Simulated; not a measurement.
**LiF (Griceite, Fm-3m) under uniaxial strain along [001]**

Aim: how do the optical modes of LiF (Griceite, Fm-3m) shift and split under this strain?

Method: DFT PBE, scalar-relativistic, plane waves, PAW; PAW set soft_1.

### Step 1. Starting point

The structure is cubic, space group Fm-3m (No. 225). The conventional cell has a = 4.028 Å, b = 4.028 Å, c = 4.028 Å, α = 90.00°, β = 90.00°, γ = 90.00°. Nearest to Li lie 6 F at 2.01 Å. Nearest to F lie 6 Li at 2.01 Å. Farther neighbours and most contacts between anions are not listed.

Coordinates:

```cif
data_structure
_symmetry_space_group_name_H-M 'Fm-3m'
_symmetry_Int_Tables_number 225
_cell_length_a 4.0280
_cell_length_b 4.0280
_cell_length_c 4.0280
_cell_angle_alpha 90.000
_cell_angle_beta 90.000
_cell_angle_gamma 90.000
_cell_volume 65.35
loop_
_atom_site_label
_atom_site_type_symbol
_atom_site_symmetry_multiplicity
_atom_site_Wyckoff_symbol
_atom_site_fract_x
_atom_site_fract_y
_atom_site_fract_z
_atom_site_occupancy
Li1 Li 4 a 0.00000 0.00000 0.00000 1
F1 F 4 b 0.50000 0.00000 0.00000 1
```

### Step 2. Bringing the structure to rest

Harmonic phonons are second derivatives at a point where the forces vanish, and they are wanted at zero stress, so atoms and cell are relaxed first.

The input, input.yaml:

```yaml
crystal:
  lattice:
    - [0.0, 2.014, 2.014]
    - [2.014, 0.0, 2.014]
    - [2.014, 2.014, 0.0]
  atoms:
    - { symbol: Li, position: [0.0, 0.0, 0.0] }
    - { symbol: F, position: [0.5, 0.5, 0.5] }
kpoints:
  mp_grid: { grid: [10, 10, 10] }
hamiltonian:
  xc: pbe
  pseudopotentials: { kind: paw, paw: { folder: soft_1 } }
scf:
  occupations: { method: gaussian, width: 0.02 }
output:
  forces: true
  stress: true
  eigenvalues: true
relax:
  adjacent_minimum: "off"
  f_tol: 0.005
  max_steps: 80
  cell: { stress_tol: 0.05 }
```

On the command line:

```bash
$ dft run input.yaml --threads 4 --pin off --max-ram 10240MiB --backend cpu --events-out ev --progress --plain --runs-dir out
```

Numbers of over 12 decimals in the logs are rounded to 6 here.

The log of the run:

```text
Engine: dft, x86_64-unknown-linux-gnu
Pseudopotentials: kind: paw
Pseudopotential: Li, paw, valence charge 3, recommended cutoff 420 eV (normal), soft_1/Li.paw
Pseudopotential: F, paw, valence charge 7, recommended cutoff 420 eV (normal), soft_1/F.paw
Functional definition: PBE
  parameter kappa = 0.804
  parameter beta = 0.066725
  exchange = pbe_x(kappa = kappa, mu = beta*pi^2/3)
  correlation = pbe_c(beta = beta)
Crystal: 2 atoms, lattice volume = 16.338 Å³
Basis set: ecut = 420 eV, 331 PW (Γ), exchange–correlation on 40×40×40 points (8 copies of the dense FFT grid, shifted against one another)
Bands: 9, of which v1, the nominal top of the filled ones, is band 5 counted from 1 (4 counted from 0)
Symmetry: 48 space group operations
Space group: Fm-3m (ITA 225), of the structure as read, at distance tolerance 2.5e-5 Å
k-points: 47 of 1000
Non-local potential: Li, projectors of the file, l = 0: 3, l = 1: 2, l = 2: 1
Non-local potential: F, projectors of the file, l = 0: 2, l = 1: 2, l = 2: 1
PAW form: soft (Blöchl's): semilocal exchange-correlation on the pseudo side does not see the compensation charge
PAW one-centre angular grid: Li, 110 points (default); XC on 96 Gauss nodes
PAW one-centre angular grid: F, 110 points (default); XC on 64 Gauss nodes
Initial density: superposition of atomic densities (chi_scale 0.1, normalization cell, long waves kept (reshape's long-wave potential 0.00 eV rms))
Initial wavefunctions: pseudopotential atomic-orbital guess
Functional: x = pbe(κ = 0.804, μ = 0.219515), c = pbe(β = 0.066725)
SCF iter   1: F=—  HF=-1016.038137 eV  |F-HF|=—  |Δ(HF+E_count)|=         —  Δρ=5.91e-2  dr2=2.99e-1  ethr=3.10e-3  ⟨swp⟩=5.4  Hψ=2604  notcnv=0
preconditioner: auto → none  [insulator: Δε(μ)=8.253 eV  Ē_g=21.871 eV  σ=0.020 eV  W_gap=1.00  n_scr=0 (ndim 8)  ℏωp=26.0 eV  f_vac=0.000  D(μ)=0.00/eV (n_scr^D=0)  ε∞_Penn≈2.4]
SCF iter   2: F=—  HF=-1016.138342 eV  |F-HF|=—  |Δ(HF+E_count)|=   1.00e-1  Δρ=3.12e-2  dr2=7.82e-2  ethr=2.99e-3  ⟨swp⟩=2.0  Hψ=987  notcnv=0
SCF iter   3: F=—  HF=-1016.177857 eV  |F-HF|=—  |Δ(HF+E_count)|=   3.95e-2  Δρ=1.76e-2  dr2=2.52e-2  ethr=7.82e-4  ⟨swp⟩=2.0  Hψ=798  notcnv=0
SCF iter   4: F=—  HF=-1016.173087 eV  |F-HF|=—  |Δ(HF+E_count)|=   4.77e-3  Δρ=1.24e-3  dr2=1.53e-4  ethr=2.52e-4  ⟨swp⟩=2.4  Hψ=741  notcnv=0
SCF iter   5: F=—  HF=-1016.173259 eV  |F-HF|=—  |Δ(HF+E_count)|=   1.72e-4  Δρ=8.03e-5  dr2=3.38e-7  ethr=1.53e-6  ⟨swp⟩=2.6  Hψ=808  notcnv=0
SCF iter   6: F=—  HF=-1016.173209 eV  |F-HF|=—  |Δ(HF+E_count)|=   4.99e-5  Δρ=1.31e-5  dr2=1.31e-8  ethr=1.00e-9  ⟨swp⟩=5.0  Hψ=2048  notcnv=0
SCF iter   7: F=-1016.173209 eV  HF=-1016.173209 eV  |F-HF|=7.92e-10  |Δ(HF+E_count)|=   1.88e-8  Δρ=2.34e-6  dr2=2.89e-10  ethr=1.31e-10  ⟨swp⟩=1.1  Hψ=1317  notcnv=0
SCF 1 converged in 7 iterations: F = -1016.173209 eV  dr2 = 2.89e-10
  greatest PAW one-centre occupation: 1.000 electrons in one spin orbital (limit 2), on the Li atom at site 0 (counted from 0), in its partial waves of l = 0
relax step   1: F+E_penalty+E_count = -1016.17320871 eV  Δ(F+E_penalty+E_count) = +0.000e0 eV  max|allowed force component| = 9.348e-29 eV/Å  Δτ_max = 0.0000 Å  P = +2.071 GPa  Ω = 16.338 Å³  (7 SCF iters, dr2 threshold 1.00e-7 eV, accepted)
Crystal: 2 atoms, lattice volume = 16.483 Å³
Initial density: handed on by an earlier stage of this run
Initial wavefunctions: those handed on with the density
iter 1 solved again at ethr=2.72e-7 eV; its pass at ethr=3.10e-3 eV (dr2=2.72e-5 eV) is discarded
SCF iter   1: F=—  HF=-1016.174463 eV  |F-HF|=—  |Δ(HF+E_count)|=         —  Δρ=6.10e-4  dr2=2.57e-5  ethr=2.72e-7  ⟨swp⟩=2.0  Hψ=3398  notcnv=0
preconditioner: auto → none  [insulator: Δε(μ)=9.020 eV  Ē_g=22.601 eV  σ=0.020 eV  W_gap=1.00  n_scr=0 (ndim 8)  ℏωp=25.9 eV  f_vac=0.000  D(μ)=0.00/eV (n_scr^D=0)  ε∞_Penn≈2.3]
SCF iter   2: F=—  HF=-1016.174405 eV  |F-HF|=—  |Δ(HF+E_count)|=   5.79e-5  Δρ=1.87e-4  dr2=3.66e-6  ethr=2.57e-7  ⟨swp⟩=2.0  Hψ=564  notcnv=0
SCF iter   3: F=—  HF=-1016.174405 eV  |F-HF|=—  |Δ(HF+E_count)|=   5.92e-7  Δρ=1.15e-4  dr2=9.86e-7  ethr=3.66e-8  ⟨swp⟩=2.0  Hψ=545  notcnv=0
SCF iter   4: F=-1016.174405 eV  HF=-1016.174405 eV  |F-HF|=1.65e-8  |Δ(HF+E_count)|=   9.69e-8  Δρ=1.09e-5  dr2=9.31e-9  ethr=2.00e-9  ⟨swp⟩=2.1  Hψ=1400  notcnv=0
SCF 2 converged in 4 iterations: F = -1016.174405 eV  dr2 = 9.31e-9
relax step   2: F+E_penalty+E_count = -1016.17440491 eV  Δ(F+E_penalty+E_count) = -1.196e-3 eV  max|allowed force component| = 4.266e-29 eV/Å  Δτ_max = 0.0000 Å  P = +1.369 GPa  Ω = 16.483 Å³  energy of the carried Pulay correction = -3.494e-4 eV  (4 SCF iters, dr2 threshold 2.00e-7 eV, accepted)
Crystal: 2 atoms, lattice volume = 16.771 Å³
iter 1 solved again at ethr=1.01e-6 eV; its pass at ethr=3.10e-3 eV (dr2=1.01e-4 eV) is discarded
SCF iter   1: F=—  HF=-1016.175043 eV  |F-HF|=—  |Δ(HF+E_count)|=         —  Δρ=1.19e-3  dr2=9.78e-5  ethr=1.01e-6  ⟨swp⟩=2.0  Hψ=3403  notcnv=0
preconditioner: auto → none  [insulator: Δε(μ)=8.872 eV  Ē_g=22.417 eV  σ=0.020 eV  W_gap=1.00  n_scr=0 (ndim 8)  ℏωp=25.6 eV  f_vac=0.000  D(μ)=0.00/eV (n_scr^D=0)  ε∞_Penn≈2.3]
SCF iter   2: F=—  HF=-1016.174966 eV  |F-HF|=—  |Δ(HF+E_count)|=   7.72e-5  Δρ=3.71e-4  dr2=1.44e-5  ethr=9.78e-7  ⟨swp⟩=2.0  Hψ=564  notcnv=0
SCF iter   3: F=—  HF=-1016.174964 eV  |F-HF|=—  |Δ(HF+E_count)|=   1.98e-6  Δρ=2.28e-4  dr2=3.93e-6  ethr=1.44e-7  ⟨swp⟩=2.0  Hψ=542  notcnv=0
SCF iter   4: F=-1016.174965 eV  HF=-1016.174965 eV  |F-HF|=6.81e-8  |Δ(HF+E_count)|=   4.50e-7  Δρ=2.16e-5  dr2=3.83e-8  ethr=2.00e-9  ⟨swp⟩=2.3  Hψ=1546  notcnv=0
SCF 3 converged in 4 iterations: F = -1016.174965 eV  dr2 = 3.83e-8
relax step   3: F+E_penalty+E_count = -1016.17496462 eV  Δ(F+E_penalty+E_count) = -5.597e-4 eV  max|allowed force component| = 7.424e-30 eV/Å  Δτ_max = 0.0000 Å  P = +0.035 GPa  Ω = 16.771 Å³  energy of the carried Pulay correction = -1.040e-3 eV  (4 SCF iters, dr2 threshold 2.00e-7 eV, accepted)
[...]
relax step   4: F+E_penalty+E_count = -1016.17610424 eV  Δ(F+E_penalty+E_count) = -1.140e-3 eV  max|allowed force component| = 1.218e-29 eV/Å  Δτ_max = 0.0000 Å  P = +0.198 GPa  Ω = 16.771 Å³  stress off target by 1.98e-1 GPa  SCF on the basis re-selected at this cell (its energy is not comparable with the rows above)  (5 SCF iters)
[...]
relax step   5: F+E_penalty+E_count = -1016.17602572 eV  Δ(F+E_penalty+E_count) = +7.852e-5 eV  max|allowed force component| = 1.003e-29 eV/Å  Δτ_max = 0.0000 Å  P = +0.019 GPa  Ω = 16.815 Å³  energy of the carried Pulay correction = -1.075e-4 eV  (3 SCF iters, dr2 threshold 9.77e-8 eV, accepted)
iter 1 solved again at ethr=4.89e-6 eV; its pass at ethr=3.10e-3 eV (dr2=4.89e-4 eV) is discarded
SCF iter   1: F=—  HF=-1016.176264 eV  |F-HF|=—  |Δ(HF+E_count)|=         —  Δρ=2.90e-5  dr2=5.95e-8  ethr=4.89e-6  ⟨swp⟩=1.9  Hψ=3471  notcnv=0
eigensolver tolerance schedule: the retry pair's looser diagonalisation over-reported the residual by 8211.84 of it (diagonalisation noise at an unbounded share of the residual, at the tolerance the schedule requests for it); recorded, not acted on — ethr = c·dr2/N_el stays at c = 1.0e-1
preconditioner: auto → none  [insulator: Δε(μ)=8.844 eV  Ē_g=22.384 eV  σ=0.020 eV  W_gap=1.00  n_scr=0 (ndim 8)  ℏωp=25.6 eV  f_vac=0.000  D(μ)=0.00/eV (n_scr^D=0)  ε∞_Penn≈2.3]
SCF iter   2: F=—  HF=-1016.176213 eV  |F-HF|=—  |Δ(HF+E_count)|=   5.16e-5  Δρ=1.57e-5  dr2=1.46e-8  ethr=5.95e-10  ⟨swp⟩=2.0  Hψ=658  notcnv=0
SCF iter   3: F=—  HF=-1016.176213 eV  |F-HF|=—  |Δ(HF+E_count)|=   2.25e-8  Δρ=4.18e-6  dr2=1.64e-9  ethr=1.46e-10  ⟨swp⟩=2.6  Hψ=661  notcnv=0
SCF iter   4: F=—  HF=-1016.176213 eV  |F-HF|=—  |Δ(HF+E_count)|=  2.24e-10  Δρ=1.34e-6  dr2=1.46e-10  ethr=1.64e-11  ⟨swp⟩=2.0  Hψ=596  notcnv=0
SCF iter   5: F=-1016.176213 eV  HF=-1016.176213 eV  |F-HF|=3.09e-11  |Δ(HF+E_count)|=  6.03e-12  Δρ=4.17e-7  dr2=5.75e-12  ethr=1.00e-12  ⟨swp⟩=5.0  Hψ=1413  notcnv=0
SCF 6 converged in 5 iterations: F = -1016.176213 eV  dr2 = 5.75e-12
relax step   6: F+E_penalty+E_count = -1016.17621259 eV  Δ(F+E_penalty+E_count) = -1.869e-4 eV  max|allowed force component| = 9.606e-30 eV/Å  Δτ_max = 0.0000 Å  P = +0.024 GPa  Ω = 16.815 Å³  stress off target by 2.37e-2 GPa  SCF on the basis re-selected at this cell (its energy is not comparable with the rows above)  (5 SCF iters)
basis re-selected at this cell: Δ(F+E_penalty+E_count) = -1.869e-4 eV, ΔP = +0.005 GPa vs the last step (what re-selecting the basis moved, of the pressure what is left beyond the Pulay correction that the steps carried, after the strain that the cell walked since its last selection, with what the two solves' SCF thresholds leave and, on support functions, any second-order correction that the steps lacked; it is no m [...]
SCF converged after 5 iterations
Free energy (F): -1016.176213 eV
Harris-Foulkes:  -1016.176213 eV  (|F-HF|=3.09e-11)
Internal energy: -1016.176213 eV  (E = F + TS)
E sigma→0 (E₀):  -1016.176213 eV
Fermi energy:    5.157552 eV
--- Per-component energies (eV) ---
  E_band       = -120.087394
  E_kinetic    = 215.875993
  E_local      = -661.830206  (includes V_loc(G=0)·N_el)
  E_nonlocal   = 67.633997
  E_hartree    = 230.366419
  E_xc         = -87.136963
  E_vxc        = -111.834319  (∫ρ·V_xc dr)
  E_paw        = -229.266344  (= ΣΔE_a)
  E_vpaw       = -90.666716  (= ΣTr[D̂ρ^β])
  E_aug_tail   = 0.001049  (compensation charges beyond the density's cutoff)
  E_ewald      = -551.820158
  E_smearing   = -0.000000  (= −TS)
  E_closure    = -0.000000  (closes the sum)
  Σ components = -1016.176213   (vs F -1016.176213, Δ=0.00e0)
--- Forces (eV/Å), atoms counted from 1 ---
  atom   1  Li    -0.00000000    -0.00000000    -0.00000000
  atom   2  F      0.00000000     0.00000000    -0.00000000
  max |Σ_I F_I| component: 1.87e-29 eV/Å
--- Stress (GPa, compression-positive) ---
        0.023700      -0.000000      -0.000000
       -0.000000       0.023700      -0.000000
       -0.000000       0.000000       0.023700
  P = ⅓ Tr σ = 0.0237 GPa (0.237 kbar)
--- Band table (eV; the first three rows and the last of 47) ---
  k-point 0: bands = ["-40.2235", "-19.1515", "0.7355", "0.7355", "0.7355", "9.5796", "24.3175", "24.3175", "24.3175"]
  k-point 1: bands = ["-40.2186", "-19.1147", "0.4565", "0.7138", "0.7138", "9.8731", "21.7485", "23.1273", "23.1273"]
  k-point 2: bands = ["-40.2057", "-19.0163", "-0.2101", "0.6584", "0.6584", "10.5353", "19.3108", "21.6760", "21.6760"]
  k-point 46: bands = ["-40.1578", "-18.5192", "-1.5358", "-0.9458", "-0.0491", "15.4387", "15.7888", "17.9046", "19.7192"]
--- Relaxed structure (4 steps of the walk, 4 accepted, 2 SCFs on fresh bases) ---
  F+E_penalty+E_count = -1016.17621259 eV   max|allowed force component| = 9.606e-30 eV/Å   (the final SCF, on the basis selected at the relaxed cell)
  cell:  # Å, volume = 16.8145 Å³
    - [0, 2.033378, 2.033378]
    - [2.033378, 0, 2.033378]
    - [2.033378, 2.033378, 0]
  atoms:
    - { symbol: Li, position: [0, 0, 0] }
    - { symbol: F, position: [0.5, 0.5, 0.5] }
```

It took 2.3 s on 4 threads of Intel Xeon at 2.70GHz, shared host; peak memory 0.3 GiB.

The steps of the relaxation:

```
step  energy less that of the first step (eV)  largest force component (eV/Å)  pressure (GPa)  volume (Å³)
   1                                   0.0000                          0.0000            2.07        16.34
   2                                  -0.0012                          0.0000            1.37        16.48
   3                                  -0.0018                          0.0000            0.04        16.77
  4*                                  -0.0029                          0.0000            0.20        16.77
   5                                  -0.0028                          0.0000            0.02        16.81
  6*                                  -0.0030                          0.0000            0.02        16.81
```

Relaxation steps marked * repeat the geometry before them on a plane-wave basis chosen anew for their cell, so energy and pressure can jump there.

The run keeps the 48 symmetry operations that it works with, so distortions that break them were not tested.

```
conventional cell, symmetrised  before  after  change
                         a (Å)   4.028  4.067  +1.0 %
                         b (Å)   4.028  4.067  +1.0 %
                         c (Å)   4.028  4.067  +1.0 %
              volume (Å³/atom)    8.17   8.41  +2.9 %
```

Final coordinates:

```xyz
2
Lattice="0.0000 2.0334 2.0334 2.0334 0.0000 2.0334 2.0334 2.0334 0.0000" Properties=species:S:1:pos:R:3 pbc="T T T"
Li    0.0000    0.0000    0.0000
F     2.0334    2.0334    2.0334
```

Numbers from this step:

| Quantity | Value |
| --- | --- |
| pressure | 0.02370 GPa |
| gap on the k-mesh | 8.844 eV |
| volume per atom | 8.407 Å³ |

In this step the volume went from 8.17 to 8.41 Å³/atom.

### Step 3. Tight relaxation

Phonons need small forces and stress, so the relaxation is finished with tight tolerances on 12×12×12 k points.

The input, input.yaml:

```yaml
crystal:
  lattice:
    - [0.0, 2.0333783958, 2.0333783958]
    - [2.0333783958, 0.0, 2.0333783958]
    - [2.0333783958, 2.0333783958, 0.0]
  atoms:
    - { symbol: Li, position: [0.0, 0.0, 0.0] }
    - { symbol: F, position: [0.5, 0.5, 0.5] }
kpoints:
  mp_grid: { grid: [12, 12, 12] }
hamiltonian:
  xc: pbe
  pseudopotentials: { kind: paw, paw: { folder: soft_1 } }
scf:
  occupations: { method: fixed }
output:
  forces: true
  stress: true
  eigenvalues: true
  write_density: true
  write_potential: true
  elf: true
  volumetric_format: npy
relax:
  adjacent_minimum: "off"
  f_tol: 0.001
  max_steps: 60
  cell: { stress_tol: 0.01 }
```

The log of the run:

```text
[...]
Crystal: 2 atoms, lattice volume = 16.815 Å³
Basis set: ecut = 420 eV, 331 PW (Γ), exchange–correlation on 40×40×40 points (8 copies of the dense FFT grid, shifted against one another)
Bands: 9, of which v1, the nominal top of the filled ones, is band 5 counted from 1 (4 counted from 0)
Symmetry: 48 space group operations
[...]
k-points: 72 of 1728
[...]
P = ⅓ Tr σ = 0.0025 GPa (0.025 kbar)
--- Band table (eV; the first three rows and the last of 72) ---
[...]
--- Relaxed structure (3 steps of the walk, 3 accepted, 1 SCFs on fresh bases) ---
[...]
cell:  # Å, volume = 16.8202 Å³
    - [0, 2.033609, 2.033609]
    - [2.033609, 0, 2.033609]
    - [2.033609, 2.033609, 0]
  atoms:
    - { symbol: Li, position: [0, 0, 0] }
    - { symbol: F, position: [0.500000, 0.500000, 0.500000] }
[key lines of the parts left out:]
SCF converged after 6 iterations
Free energy (F): -1016.176277 eV
Fermi energy:    0.733192 eV
```

It took 1.7 s on 4 threads; peak memory 0.32 GiB.

Little changed from the start: no atom moved by 0.005 Å and no cell edge by 0.1 %.

Numbers from this step:

* pressure: 0.002529 GPa
* gap on the k-mesh: 8.841 eV
* volume per atom: 8.410 Å³

Electrostatic potential energy in the ac plane of the conventional cell at fractional y = 0.000, with atoms of Li and F within 0.2 Å of it. With pseudopotentials it is smooth inside the atoms' cores, unlike the true potential.

Ten even steps from '0' (-41 eV) to '9' (7 eV), each cell a mean:
```
24799400269863
56899843599986
89999998999998
99999999999999
57999877899996
13799643589952
01598520379830
02698632479940
35999865689984
89999988999999
99999999999999
78999965799987
35899521379964
03798300159852
```
Columns run along a (4.1 Å; values clipped at the 3rd and 97th percentile), rows up along c (4.1 Å), edges of the conventional cell, whose origin can differ from the input's. Atoms in or near the plane, at fractional coordinates: Li at (0.00, 0.00), Li at (0.50, 0.50), F at (0.50, 0.00), F at (0.00, 0.50).

ELF in the ac plane of the conventional cell at fractional y = 0.000, with atoms of Li and F within 0.2 Å of it. It is the smooth field of the valence electrons, not physical close to the nuclei.

Values, 14 rows by 14 columns, each cell a mean:
```
0.87 0.52 0.08 0.24 0.66 0.78 0.72 0.66 0.77 0.77 0.51 0.10 0.22 0.73
0.28 0.12 0.03 0.16 0.51 0.73 0.78 0.79 0.78 0.68 0.35 0.06 0.06 0.22
0.11 0.09 0.06 0.07 0.26 0.51 0.66 0.69 0.62 0.42 0.14 0.04 0.06 0.10
0.54 0.46 0.28 0.09 0.07 0.16 0.24 0.25 0.20 0.10 0.04 0.14 0.35 0.51
0.78 0.74 0.59 0.28 0.06 0.03 0.08 0.12 0.06 0.03 0.10 0.42 0.68 0.77
0.73 0.78 0.74 0.46 0.09 0.12 0.52 0.66 0.37 0.06 0.20 0.62 0.78 0.77
0.57 0.73 0.78 0.54 0.11 0.28 0.87 0.96 0.66 0.12 0.25 0.69 0.79 0.66
0.66 0.77 0.77 0.51 0.10 0.22 0.73 0.87 0.52 0.08 0.24 0.66 0.78 0.72
0.79 0.78 0.68 0.35 0.06 0.06 0.22 0.28 0.12 0.03 0.16 0.51 0.73 0.78
0.69 0.62 0.42 0.14 0.04 0.06 0.10 0.11 0.09 0.06 0.07 0.26 0.51 0.66
0.25 0.20 0.10 0.04 0.14 0.35 0.51 0.54 0.46 0.28 0.09 0.07 0.16 0.24
0.12 0.06 0.03 0.10 0.42 0.68 0.77 0.78 0.74 0.59 0.28 0.06 0.03 0.08
0.66 0.37 0.06 0.20 0.62 0.78 0.77 0.73 0.78 0.74 0.46 0.09 0.12 0.52
0.96 0.66 0.12 0.25 0.69 0.79 0.66 0.57 0.73 0.78 0.54 0.11 0.28 0.87
```
Columns run along a (4.1 Å), rows up along c (4.1 Å), edges of the conventional cell, whose origin can differ from the input's. Atoms in or near the plane, at fractional coordinates: Li at (0.00, 0.00), Li at (0.50, 0.50), F at (0.50, 0.00), F at (0.00, 0.50).

Valence density in the ac plane of the conventional cell at fractional y = 0.000, with atoms of Li and F within 0.2 Å of it. It is the smooth field of the valence electrons, not physical close to the nuclei.

Ten even steps from '0' (0 e/Å³) to '9' (13 e/Å³), each cell a mean:
```
41000257410002
00000022100000
00000000000000
00000000000000
10000000000001
52000012000014
95100046200027
74100024100025
21000000000002
00000000000000
00000000000000
00000011000000
20000145200001
62000279510004
```
Columns run along a (4.1 Å), rows up along c (4.1 Å), edges of the conventional cell, whose origin can differ from the input's. Atoms in or near the plane, at fractional coordinates: Li at (0.00, 0.00), Li at (0.50, 0.50), F at (0.50, 0.00), F at (0.00, 0.50).

The forces vanish by symmetry and the pressure is 0.003 GPa, within the tolerances set. The cell now holds 8.41 Å³/atom.

(Part 1 of 3 ends here.)

[Logs are printed without paths, hosts, clocks, repeated set-up lines and the standing remarks that a program may print on its own settings, such as how far it seeks lower states.]

[Hosts, paths, dates, database ids (printed as entryN), source tags and the programs' standing remarks are cut or masked in the printed files.]
